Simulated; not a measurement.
# SrMn2As2: parallel and opposed starts, part 2 of 2

Aim: find out whether SrMn2As2 carries moments, and which collinear order costs least.

Plane-wave spin-polarised DFT; first run at PBEsol; each input names its own settings.

So far, largest site moment (μB): step 2 (order 1, typed as ferro ++) 2.73; step 3 (run 2 (antiferro +−)) 3.26; step 4 (start 3: antiferro q=(0,0,1/2) +−−+) 3.27.

## Step 5: Start 4: antiferro q=(0,1/2,1/2) +−+−

Level of this step: PBEsol; plane-wave spin-polarised DFT, collinear, PAW, self-consistent single point; PAW set soft_1.

A self-consistent run from these starting moments shows which magnetic state they lead to.

The cell is doubled to 10 atoms to hold this order.

This run holds the same structure in another cell (b 4.076 → 8.153 Å, c 14.703 → 8.406 Å, α 90.0 → 61.0°, β 90.0 → 104.0°).

input.yaml reads:

```yaml
crystal:
  lattice:
    - [4.0763099881, 0.0, 0.0]
    - [-4.0763099882, 7.0603760068, 0.0]
    - [-2.0381549941, 3.5301880034, 7.351467]
  atoms:
    - { symbol: Sr, position: [0.0, 0.0, 0.0] }
    - { symbol: Sr, position: [0.0, 0.5, 0.0] }
    - { symbol: Mn, position: [0.66666667, 0.972825165, 0.387683], spin: 3.5 }
    - { symbol: Mn, position: [0.66666667, 0.472825165, 0.387683], spin: -3.5 }
    - { symbol: Mn, position: [0.33333333, 0.027174835, 0.612317], spin: 3.5 }
    - { symbol: Mn, position: [0.33333333, 0.527174835, 0.612317], spin: -3.5 }
    - { symbol: As, position: [0.66666667, 0.807688165, 0.717957] }
    - { symbol: As, position: [0.66666667, 0.307688165, 0.717957] }
    - { symbol: As, position: [0.33333333, 0.192311835, 0.282043] }
    - { symbol: As, position: [0.33333333, 0.692311835, 0.282043] }
magnetization:
  spin_polarized: true
kpoints:
  mp_grid: { grid: [12, 6, 12] }
hamiltonian:
  xc: pbesol
  pseudopotentials: { kind: paw, paw: { folder: soft_1 }, xc_functional: pbe }
scf:
  occupations: { method: fermi_dirac, width: 0.1 }
  lower_state_search: "off"
checkpoint:
  write: ground.run
  compress: false
  write_wavefunctions: false
  write_every: 100000
```

Started as:

```
dft run input.yaml --threads 4 --pin off --max-ram 8192MiB --backend cpu --events-out ev --progress --plain --runs-dir out
```

Numbers of over 12 decimals in the logs are rounded to 6 here.

The program printed:

```text
[...]
Crystal: 10 atoms, lattice volume = 211.577 Å³
Basis set: ecut = 420 eV, 4117 PW (Γ)
Bands: 93, of which v1, the nominal top of the filled ones, is band 70 counted from 1 (69 counted from 0)
Symmetry: 4 space group operations
[...]
k-points: 242 of 864
[...]
Starting moments: Σ|m| = 14 μB on 4 of 10 sites
[...]
Per-site moments (μB) at R_I (Å): [(-0.020186, 1.293822), (0.020186, 1.293822), (3.131792, 1.001549), (-3.131792, 1.001549), (3.131792, 1.001549), (-3.131792, 1.001549), (-0.030236, 1.001549), (0.030236, 1.001549), (-0.030236, 1.001549), (0.030236, 1.001549)]
Free energy (F): -41715.993997 eV
[...]
Internal energy: -41715.772878 eV  (E = F + TS)
E sigma→0 (E₀):  -41715.883438 eV
Entropy (-TS):   -0.221119 eV (-22.112 meV/atom)
Fermi energy:    10.530348 eV
[...]
[key lines of the parts left out:]
SCF converged after 14 iterations
Magnetization: 0.0000 μB (70.0000 up, 70.0000 down)
```

Elapsed: 74 s, on 4 threads of Arm Neoverse V2, shared host; peak memory 4.5 GiB.

The run ends antiferromagnetic, with moments up to 3.13 μB, 31.1 meV an atom below the first run in free energy.

## Step 6: Start 5: antiferro q=(0,1/2,0) +−+−

This order needs a doubled cell of 10 atoms.

This run holds the same structure in another cell (c 8.406 → 7.351 Å, α 61.0 → 90.0°, β 104.0 → 90.0°).

input.yaml, the sections that differ from step 5:

```yaml
crystal:
  lattice:
    - [4.0763099881, 0.0, 0.0]
    - [-4.0763099882, 7.0603760068, 0.0]
    - [0.0, 0.0, 7.351467]
  atoms:
    - { symbol: Sr, position: [0.0, 0.0, 0.0] }
    - { symbol: Sr, position: [0.0, 0.5, 0.0] }
    - { symbol: Mn, position: [0.66666667, 0.166666665, 0.387683], spin: 3.5 }
    - { symbol: Mn, position: [0.66666667, 0.666666665, 0.387683], spin: -3.5 }
    - { symbol: Mn, position: [0.33333333, 0.333333335, 0.612317], spin: 3.5 }
    - { symbol: Mn, position: [0.33333333, 0.833333335, 0.612317], spin: -3.5 }
    - { symbol: As, position: [0.66666667, 0.166666665, 0.717957] }
    - { symbol: As, position: [0.66666667, 0.666666665, 0.717957] }
    - { symbol: As, position: [0.33333333, 0.333333335, 0.282043] }
    - { symbol: As, position: [0.33333333, 0.833333335, 0.282043] }
kpoints:
  mp_grid: { grid: [12, 6, 6] }
# magnetization, hamiltonian, scf, checkpoint: as in step 5
```

The program printed:

```text
[...]
Crystal: 10 atoms, lattice volume = 211.577 Å³
Basis set: ecut = 420 eV, 4131 PW (Γ)
Bands: 93, of which v1, the nominal top of the filled ones, is band 70 counted from 1 (69 counted from 0)
Symmetry: 4 space group operations
[...]
k-points: 134 of 432
[...]
Starting moments: Σ|m| = 14 μB on 4 of 10 sites
[...]
Free energy (F): -41715.950920 eV
[...]
Internal energy: -41715.722154 eV  (E = F + TS)
E sigma→0 (E₀):  -41715.836537 eV
Entropy (-TS):   -0.228767 eV (-22.877 meV/atom)
Fermi energy:    10.527175 eV
[...]
[key lines of the parts left out:]
SCF converged after 14 iterations
Magnetization: 0.0000 μB (70.0000 up, 70.0000 down)
```

Elapsed: 46 s, on 4 threads; peak memory 2.8 GiB.

The run ends antiferromagnetic, with moments up to 3.16 μB, 26.8 meV an atom below the first run in free energy.

## Step 7: The states side by side

Lowest of the starts tried; no proof of the ground state. Ranking, by row:

```
                 typed order        final state  order kept  energy over the lowest (meV an atom)  energy (meV a magnetic atom)  largest moment (μB)  net moment (μB a cell)  atoms
                antiferro +-  antiferromagnetic         yes                                     0                             0                3.261                       0      5
  antiferro q=(0,0,1/2) +--+  antiferromagnetic         yes                                 3.803                         9.509                3.268                       0     10
antiferro q=(0,1/2,1/2) +-+-  antiferromagnetic         yes                                 65.92                         164.8                3.132                       0     10
  antiferro q=(0,1/2,0) +-+-  antiferromagnetic         yes                                 70.23                         175.6                3.156                       0     10
                    ferro ++      ferromagnetic         yes                                 97.07                         242.7                2.727                    5.77      5
```

## Step 8: Check by the couplings

Couplings from a run on the lowest state (constrained moments), the nearest shells, then any above a tenth of the largest J:

```
 pair  distance (Å)  mean J (meV)  range within the shell (meV)
Mn–Mn          2.88         -38.8                             0
Mn–Mn          4.08         -9.40                             0
Mn–Mn          4.99         -2.60                             0
Mn–Mn          6.17        -0.550                             0
Mn–Mn          6.44        -0.495                             0
Mn–Mn          7.06        -0.177                             0
Mn–Mn          7.35        -0.219                             0
Mn–Mn          7.39         -1.06                             0
```

With E = −Σ J e·e over ordered pairs, summed pair by pair out to 11.74 Å, the orders cost (meV a magnetic atom):

```
                 typed order  self-consistent  from the couplings
                antiferro +-              0.0                 0.0
  antiferro q=(0,0,1/2) +--+              9.5                 9.6
antiferro q=(0,1/2,1/2) +-+-            164.8                84.4
  antiferro q=(0,1/2,0) +-+-            175.6                83.4
                    ferro ++            242.7               259.4
```

## Step 9: Outcome

| Item | Value |
| --- | --- |
| lowest state found | antiferromagnetic (typed antiferro +−) |
| largest site moment in that state | 3.26 μB |
| net moment a cell in that state | 0 μB |
| next state | antiferromagnetic, 9.51 meV a magnetic atom higher |

In words: Of the runs that finished, the antiferromagnetic state from the start «antiferro +−» lies lowest, with moments up to 3.26 μB, 9.5 meV a magnetic atom below the next, another antiferromagnetic state. The couplings rank the orders otherwise than the self-consistent runs; why was not tested.

**Limits.** The k meshes of the cells are not all equivalent, which blurs small differences. Only free energies at a smearing of 0.1 eV are compared; with states at the Fermi level the differences shift at zero width. Only 5 distinct collinear end states were compared; further patterns, canted and longer-period orders are not in the ranking. Computed site moments are spin alone, inside a sphere; measured ones hold the orbital part as well. The cell is a computed entry of a database, at its computed volume; whether it is the phase that this substance takes at low temperature was not checked, so the results belong to this structure alone. The program's own search for lower states was off in the run that this rests on.

Computed beside measured:

| quantity | measured | PBEsol |
| --- | --- | --- |
| moment (Mn) (μB) | 3.6 | 3.26 (-9.4 %) |

Measured values from arxiv:1605.02004 (2016).

Verdict: The moment is off by -9.4 %. No cell relaxation is part of this session.

[Logs and program files are shortened in this print: banners, set-up blocks, solver, clock and traceback lines can be left out without a mark of their own.]

[Logs are printed without paths, hosts, clocks, repeated set-up lines and the standing remarks that a program may print on its own settings, such as how far it seeks lower states.]

[Hosts, paths, dates, database ids (printed as entryN), source tags and the programs' standing remarks are cut or masked in the printed files.]

[Where a cell is said to come from a database of computed structures, the database is the Materials Project.]
